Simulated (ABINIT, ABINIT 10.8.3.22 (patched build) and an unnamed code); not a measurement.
**CsI (Pm-3m): Bethe-Salpeter spectra with ABINIT**

Aim: the absorption spectrum of CsI (Pm-3m) with electron-hole interaction, and what each part of the kernel does.

Main program and level: ABINIT 10.8.3.22 (patched build) and the unnamed code; LDA and many-body steps on it, plane waves.

### 1. The structure

The structure is cubic, space group Pm-3m (No. 221). The conventional cell has a = 4.567 Å, b = 4.567 Å, c = 4.567 Å, α = 90.00°, β = 90.00°, γ = 90.00°. Cs has 8 I at 3.95 Å nearest. I has 8 Cs at 3.95 Å nearest. Farther neighbours and most contacts between anions are not listed.

The cell and positions come from the Crystallography Open Database and are kept as given unless a step says otherwise. Spin-orbit coupling is left out unless a step names it.

### 2. Empty states on the mesh, 2×2×2 mesh, 58 bands

This step: ABINIT 10.8.3.22 (patched build); DFT, LDA, plane waves, norm-conserving pseudopotentials.

The sums over transitions need many empty states on a uniform mesh; this step solves for them.

Input file run.abi:

```
acell 3*1.0 Angstrom
rprim 
  4.566700000000 0.000000000000 0.000000000000
  0.000000000000 4.566700000000 0.000000000000
  0.000000000000 0.000000000000 4.566700000000
ntypat 2
znucl 55 53
natom 2
typat 1 2
xred 
  0.000000000000 0.000000000000 0.000000000000
  0.500000000000 0.500000000000 0.500000000000
pp_dirpath "pseudos"
pseudos "Cs.upf, I.upf"
ecut 31
ngkpt 2 2 2
nshiftk 1
shiftk 0 0 0
kptopt 1
chksymbreak 0
iscf -2
irdden 1
istwfk *1
nband 58
nbdbuf 4
tolwfr 1e-09
nstep 60
prtvol 0
indata_prefix "in"
outdata_prefix "out"
tmpdata_prefix "tmp"
```

Run with:

```sh
abinit run.abi > log
```

Numbers of over 12 decimals in the logs are rounded to 6 here.

Log:

```text
.Version 10.8.3.22 of ABINIT. v10.8.2 released Aug 2026.

 Symmetries : space group Pm -3 m (#221); Bravais cP (primitive cubic)
[... echo of the input left out ...]
== DATASET  1 ==================================================================
-   mpi_nproc: 1, omp_nthreads: -1 (-1 if OMP is not activated)

--- !DatasetInfo
iteration_state: {dtset: 1, }
dimensions: {natom: 2, nkpt: 4, mband: 58, nsppol: 1, nspinor: 1, nspden: 1, mpw: 5400, }
cutoff_energies: {ecut:  31.0, pawecutdg:  -1.0, }
[...]
0.95846    0.96411    0.99023    0.99023    0.99023    1.06269    1.06269    1.06269
   1.15075    1.15075    1.15075    1.19488    1.20270    1.20270    1.20270    1.21049
   1.21049    1.21049
 prteigrs : prtvol=0 or 1, do not print more k-points.

== END DATASET(S) ==============================================================
================================================================================

 -outvars: echo values of variables after computation  --------
            nband          58
             nkpt           4
          spgroup         221
 [... the other variables as echoed above ...]

 Calculation completed.
```

The job ended after 31 s (1 MPI rank of Arm Neoverse V2, shared host; peak memory 0.08 GiB).

Numbers from this step:

```yaml
gap: 3.524 eV
k_of_the_valence_top: 0.5, 0.5, 0
k_of_the_conduction_bottom: 0, 0, 0
least_direct_gap: 3.612 eV
k_points_computed: 4
lowest_point_of_the_top_converged_band_above_the_valence_top: 29.50 eV
```

On this mesh the gap is 3.524 eV.

The density comes from a self-consistent run that is not shown.

### 3. Screening, 2×2×2 mesh, 54 bands, screening to 98 eV

The RPA dielectric matrix is built and inverted for each q.

This step: RPA screening on LDA, plane waves, norm-conserving pseudopotentials.

Edit run.abi of step 2 so:

```diff
@@ -20,10 +20,11 @@
 chksymbreak 0
-iscf -2
-irdden 1
 istwfk *1
-nband 58
-nbdbuf 4
-tolwfr 1e-09
-nstep 60
-prtvol 0
+occopt 1
+irdwfk 1
+optdriver 3
+nband 54
+ecuteps 3.6
+inclvkb 2
+awtr 1
+symchi 1
 indata_prefix "in"
```

Run with:

```sh
abinit run.abi > log
```

Log:

```text
.Version 10.8.3.22 of ABINIT. v10.8.2 released Aug 2026.

 Symmetries : space group Pm -3 m (#221); Bravais cP (primitive cubic)
[... echo of the input left out ...]
== DATASET  1 ==================================================================
-   mpi_nproc: 1, omp_nthreads: -1 (-1 if OMP is not activated)

--- !DatasetInfo
iteration_state: {dtset: 1, }
dimensions: {natom: 2, nkpt: 4, mband: 54, nsppol: 1, nspinor: 1, nspden: 1, mpw: 5400, }
cutoff_energies: {ecut:  31.0, pawecutdg:  -1.0, }
[...]
--------------------------------------------------------------------------------
[... chi0 elements left out ...]
 For q-point:  0.000010 0.000020 0.000030
  dielectric constant =   4.1950
  dielectric constant without local fields =   5.0125

  Average fulfillment of the sum rule on Im[epsilon] for q-point    1 :     68.85  [%]
[... wings left out ...]
  q-point number  2        q = ( 0.500000, 0.000000, 0.000000) [r.l.u.]
--------------------------------------------------------------------------------
[... chi0 elements left out ...]
  Average fulfillment of the sum rule on Im[epsilon] for q-point    2 :     83.67  [%]

 [... 2 further q-points ...]
```

Wall time 6.8 s (1 MPI rank); peak memory 0.2 GiB.

This step gave:

| Property | Result |
| --- | --- |
| ε∞ with local fields, on this mesh, along the program's q direction | 4.195 |
| the same without local fields | 5.013 |
| plasma frequency | 15.22 eV |
| plane waves in the screening matrix | 203 |

Local fields lower ε∞ by 16 %. On a Γ-centred mesh this coarse the value itself is usually too large, while a short band sum pulls it down.

### 4. Self-energy, 2×2×2 mesh, 54 bands, screening to 98 eV

The self-energy is evaluated for the states that the input lists, and the levels follow from it, in one-shot runs by the linearised quasiparticle equation.

This step: G0W0 on LDA, plane waves, norm-conserving pseudopotentials.

Edit run.abi of step 3 so:

```diff
@@ -23,8 +23,17 @@
 irdwfk 1
-optdriver 3
+optdriver 4
 nband 54
+gwcalctyp 0
+ecutsigx 31
+symsigma 1
+nkptgw 2
+kptgw 
+  0.5000000000 0.5000000000 0.0000000000
+  0.0000000000 0.0000000000 0.0000000000
+bdgw 
+  6 10
+  6 11
 ecuteps 3.6
-inclvkb 2
-awtr 1
-symchi 1
+irdscr 1
+ppmodel 1
 indata_prefix "in"
```

Run with:

```sh
abinit run.abi > log
```

Log:

```text
.Version 10.8.3.22 of ABINIT. v10.8.2 released Aug 2026.

 Symmetries : space group Pm -3 m (#221); Bravais cP (primitive cubic)
[... echo of the input left out ...]
== DATASET  1 ==================================================================
-   mpi_nproc: 1, omp_nthreads: -1 (-1 if OMP is not activated)

--- !DatasetInfo
iteration_state: {dtset: 1, }
dimensions: {natom: 2, nkpt: 4, mband: 54, nsppol: 1, nspinor: 1, nspden: 1, mpw: 5400, }
cutoff_energies: {ecut:  31.0, pawecutdg:  -1.0, }
[...]
Band     E0 <VxcDFT>   SigX SigC(E0)      Z dSigC/dE  Sig(E)    E-E0       E
[...]
10   5.209  -7.250  -3.012  -2.959   0.833  -0.200  -6.185   1.065   6.274
       11   5.209  -7.250  -3.012  -2.959   0.833  -0.200  -6.185   1.065   6.274

== END DATASET(S) ==============================================================
================================================================================

 -outvars: echo values of variables after computation  --------
           etotal      0.0000000000E+00
            nband          54
             nkpt           4
          spgroup         221
 [... the other variables as echoed above ...]

 Calculation completed.
```

Elapsed: 7.4 s, on 1 MPI rank; peak memory 0.21 GiB.

This step gave:

| Quantity | Value |
| --- | --- |
| G0W0 gap on the points computed | 5.311 eV |
| starting gap on the mesh | 3.524 eV |
| k of the valence top | 0.5, 0.5, 0 |
| k of the conduction bottom | 0, 0, 0 |
| least direct G0W0 gap on the computed points | 5.405 eV |

The gap on the mesh goes from 3.52 eV to 5.31 eV, a correction of +1.79 eV.

The gap opens by 1.787 eV; the next steps shift the empty bands rigidly by 1.787 eV.

### 5. Excitons

Optical absorption needs the electron-hole interaction, solved here in a basis of vertical transitions on the mesh.

This step: Bethe-Salpeter equation on LDA with a scissors shift, plane waves, norm-conserving pseudopotentials.

Edit run.abi of step 4 so:

```diff
@@ -23,17 +23,17 @@
 irdwfk 1
-optdriver 4
-nband 54
-gwcalctyp 0
-ecutsigx 31
-symsigma 1
-nkptgw 2
-kptgw 
-  0.5000000000 0.5000000000 0.0000000000
-  0.0000000000 0.0000000000 0.0000000000
-bdgw 
-  6 10
-  6 11
+optdriver 99
+bs_calctype 1
+mbpt_sciss 1.787 eV
+bs_loband 6
+nband 15
+bs_exchange_term 1
+bs_coulomb_term 11
+bs_coupling 0
+bs_algorithm 1
+bs_freq_mesh 0 11 0.1 eV
+zcut 0.15 eV
 ecuteps 3.6
+ecutwfn 15.5
+inclvkb 2
 irdscr 1
-ppmodel 1
 indata_prefix "in"
```

Run with:

```sh
abinit run.abi > log
```

Log:

```text
.Version 10.8.3.22 of ABINIT. v10.8.2 released Aug 2026.

 Symmetries : space group Pm -3 m (#221); Bravais cP (primitive cubic)
[... echo of the input left out ...]
== DATASET  1 ==================================================================
-   mpi_nproc: 1, omp_nthreads: -1 (-1 if OMP is not activated)

--- !DatasetInfo
iteration_state: {dtset: 1, }
dimensions: {natom: 2, nkpt: 4, mband: 15, nsppol: 1, nspinor: 1, nspden: 1, mpw: 1888, }
cutoff_energies: {ecut:  15.5, pawecutdg:  -1.0, }
electrons: {nelect:   1.60000000E+01, charge:   0.00000000E+00, occopt:   1.00000000E+00, tsmear:   1.00000000E-02, }

 Exciton: Calculation of dielectric properties by solving the Bethe-Salpeter equation
 in frequency domain and reciprocal space on a transitions basis set.
 Based on a program developed by L. Reining, V. Olevano, F. Sottile,
 S. Albrecht, and G. Onida. Incorporated in ABINIT by M. Giantomassi.

.Using double precision arithmetic ; gwpc =  8

[... cell and pseudopotentials left out ...]
--------------------------------------------------------------------------------

 ==== K-mesh for the wavefunctions ====
 Number of points in the irreducible wedge :     4
[... list of points left out ...]
 Together with 48 symmetry operations and time-reversal symmetry
 yields     8 points in the full Brillouin Zone.

 ==== Q-mesh for the screening function ====
 Number of points in the irreducible wedge :     4
[... list of points left out ...]
 Together with 48 symmetry operations and time-reversal symmetry
 yields     8 points in the full Brillouin Zone.

 vcoul_init : cutoff-mode = AUXILIARY_FUNCTION
 q-points for optical limit:   1
     1)      0.000010    0.000020    0.000030
 setmesh: FFT mesh size selected  =    24x   24x   24
          total number of points  =        13824

 ==== Fundamental parameters for the solution of the Bethe-Salpeter equation: ====
 Algorithm: Direct diagonalization.
 Dimension of the v, W matrices,  npweps  = 203
 Cutoff for the wavefunctions,    npwwfn  = 1863
 Number of k-points in the IBZ,   nkibz   = 4
 Highest empty band included,     nband   = 15
 === Spin UP ===
 Number of resonant transitions          168
 Lowest occupied state                   6
 Highest occupied state                  8
 Lowest unoccupied state                 9
 Highest unoccupied state                15
 Minimum frequency [eV]           Emin    =   0.00
 Maximum frequency [eV]           Emax    =  11.00
 Frequency step [eV]              dE      =   0.10
 Lorentzian broadening [eV]       eta     =   0.15
 RPA L0 with KS energies and KS wavefunctions
 Scissors operator energy [eV] =          1.79
 Local fields effects (v term) included
 Excitonic effects (W term) included
 Full W_GG' included
 W is read from an external SCR file
 Resonant-only calculation (Hermitian case)

 Calculating epsilon_Macro(q-->0,w), along the following directions:
 q = (  1.373477  0.000000  0.000000) [r.l.u.]
 q = (  0.000000  1.373477  0.000000) [r.l.u.]
 q = (  0.000000  0.000000  1.373477) [r.l.u.]
 q = (  1.373477  0.000000  0.000000) [r.l.u.]
 q = (  0.000000  1.373477  0.000000) [r.l.u.]
 q = (  0.000000  0.000000  1.373477) [r.l.u.]
 Number of electrons calculated from density =   15.9998; Expected =   16.0000
 average of density, n =  0.024895
 r_s =    2.1245
 omega_plasma =   15.2199 [eV]

. Writing resonant excitonic Hamiltonian on file out_BSR; file size=   0.00 [Gb].
 Direct diagonalization of the resonant excitonic Hamiltonian, Matrix size= 168
. Using LAPACK sequential version.
 Excitonic eigenvalues in eV up to n=   32
   4.42673   4.42676   4.42701   4.88678   4.88680   4.88758   4.92606   4.92633
   4.92637   4.94204   4.94209   4.94224   5.58567   5.58582   5.58701   5.74114
   5.74133   5.74150   5.85552   5.85564   5.85612   6.12332   6.12353   6.12377
   6.17820   6.17824   6.17829   6.44404   6.44425   6.44449   6.48683   6.48932

 First excitonic eigenvalue=    4.43 [eV]
 Last  excitonic eigenvalue=   12.11 [eV]

 GW  direct gap       5.40  0.00 [eV]
 EXC direct gap       4.43  0.00 [eV]
 EXC binding energy   0.97  0.00 [eV]

 Excitonic eigenvalues up to the GW energy gap [eV]
  1 (  4.43  0.00)
  2 (  4.43  0.00)
  3 (  4.43  0.00)
  4 (  4.89  0.00)
  5 (  4.89  0.00)
  6 (  4.89  0.00)
[...]
10 (  4.94  0.00)
 11 (  4.94  0.00)
 12 (  4.94  0.00)

 Macroscopic dielectric function:
 omega [eV] <KS_RPA_nlf>  <GW_RPA_nlf>  <BSE>
   0.0000   4.1466   0.0000   3.3257   0.0000   3.8104   0.0000
   0.1000   4.1480   0.0041   3.3262   0.0015   3.8113   0.0029
   0.2000   4.1520   0.0082   3.3277   0.0030   3.8142   0.0057
   0.3000   4.1588   0.0123   3.3302   0.0045   3.8190   0.0086
   0.4000   4.1684   0.0166   3.3338   0.0061   3.8257   0.0116
   0.5000   4.1809   0.0209   3.3383   0.0076   3.8344   0.0146
   0.6000   4.1962   0.0254   3.3439   0.0092   3.8451   0.0177
   0.7000   4.2146   0.0301   3.3506   0.0108   3.8578   0.0208
   0.8000   4.2361   0.0349   3.3583   0.0124   3.8727   0.0241
   0.9000   4.2610   0.0401   3.3671   0.0141   3.8899   0.0275

 Writing KS-RPA macroscopic dielectric function without local fields to file: out_RPA_NLF_MDF
 Writing GW-RPA macroscopic dielectric function without local fields to file: out_GW_NLF_MDF
 Writing EXC Macroscopic dielectric function to file: out_EXC_MDF

== END DATASET(S) ==============================================================
================================================================================

 -outvars: echo values of variables after computation  --------
           etotal      0.0000000000E+00
            nband          15
             nkpt           4
          spgroup         221
 [... the other variables as echoed above ...]

 Calculation completed.
```

Elapsed: 5 s, on 1 MPI rank; peak memory 0.07 GiB.

This step gave:

```
direct gap of the transition levels                            : 5.399 eV
transitions in the window                                      : 168
first strong exciton (over a fiftieth of the strongest listed) : 4.427 eV
lowest state                                                   : 4.427 eV
binding of the lowest state below the direct gap               : 0.9724 eV
Coulomb term of one mesh cell                                  : 1.067 eV
```

The binding is 0.91 times the screened Coulomb term of one mesh cell (1.07 eV), so it is not shown settled.

The lowest state lies at 4.427 eV, 0.972 eV under the direct gap.

Lines within 3 meV are set at the lowest of them, and the highest group, which the list may cut short, is left out. Exciton lines, with heights relative to the strongest:

```
position (eV)  lines merged  oscillator strength, relative
        4.427             3                            100
        4.887             3                            0.0
        4.926             3                            0.0
        4.942             3                             31
        5.586             3                             31
```

The ε₂ has structure finer than the step of the table below, so its rows give means over 0.5 eV, whole bins alone (the curve runs from 0 to 10.9 eV). Peaks (eV: height): BSE 4.40: 14.5, 5.80: 9.40, 7.90: 10.4, 8.80: 3.42; no electron-hole interaction 5.40: 8.46, 6.60: 13.1, 7.80: 5.34, 8.60: 12.7, 9.60: 3.48; Kohn-Sham, no shift 3.60: 8.38, 4.80: 13.2, 6.00: 5.39, 6.80: 12.4, 7.80: 3.48, 10.30: 2.00.

Mean over the three Cartesian directions of q; broadening 0.15 eV; transition window only. Limits: finite bands, cutoff and mesh; no spin-orbit coupling; coarse k mesh; exciton not shown settled in the k mesh. Table of ε₂ by photon energy; means over each step:

```
photon energy (eV)     BSE  no electron-hole interaction  Kohn-Sham, no shift
               0.5  0.0147                       0.00765               0.0211
               1.0  0.0313                        0.0159               0.0460
               1.5  0.0524                        0.0255               0.0806
               2.0  0.0830                        0.0374                0.139
               2.5   0.134                        0.0535                0.265
               3.0   0.236                        0.0771                0.752
               3.5   0.523                         0.116                 4.92
               4.0    2.50                         0.191                 4.39
               4.5    9.34                         0.391                 6.03
               5.0    4.47                          1.73                 7.24
               5.5    5.32                          5.63                 2.34
               6.0    5.74                          3.94                 4.02
               6.5    1.77                          9.32                 6.35
               7.0    2.79                          3.41                 7.06
               7.5    3.72                          3.05                 1.87
               8.0    6.13                          4.49                 2.26
               8.5    1.88                          8.84                 1.23
               9.0    2.20                          3.23                0.287
               9.5    1.86                          2.36                0.208
              10.0   0.358                          1.87                0.654
              10.5   0.234                         0.581                 1.10
```

[end of part 1 of 3]

[Paths, hosts, dates, memory and timing lines, banners, echoed tables and standing remarks are left out of the program output.]

[Logs are printed without paths, hosts, clocks, repeated set-up lines and the standing remarks that a program may print on its own settings, such as how far it seeks lower states.]

[Runs of the session that timed out or met a known fault of the program may be left out.]

[Hosts, paths, dates, database ids (printed as entryN), source tags and the programs' standing remarks are cut or masked in the printed files.]

[G0W0 gaps are taken among the corrected bands and points alone; a level outside them can change the order at an edge.]

[Where the unnamed code stands beside ABINIT at settings called matched, ABINIT's density can come from a denser mesh and the files from another edition; pairs whose starting gaps differed by over 0.03 eV were left out, so agreement reads better than it is.]
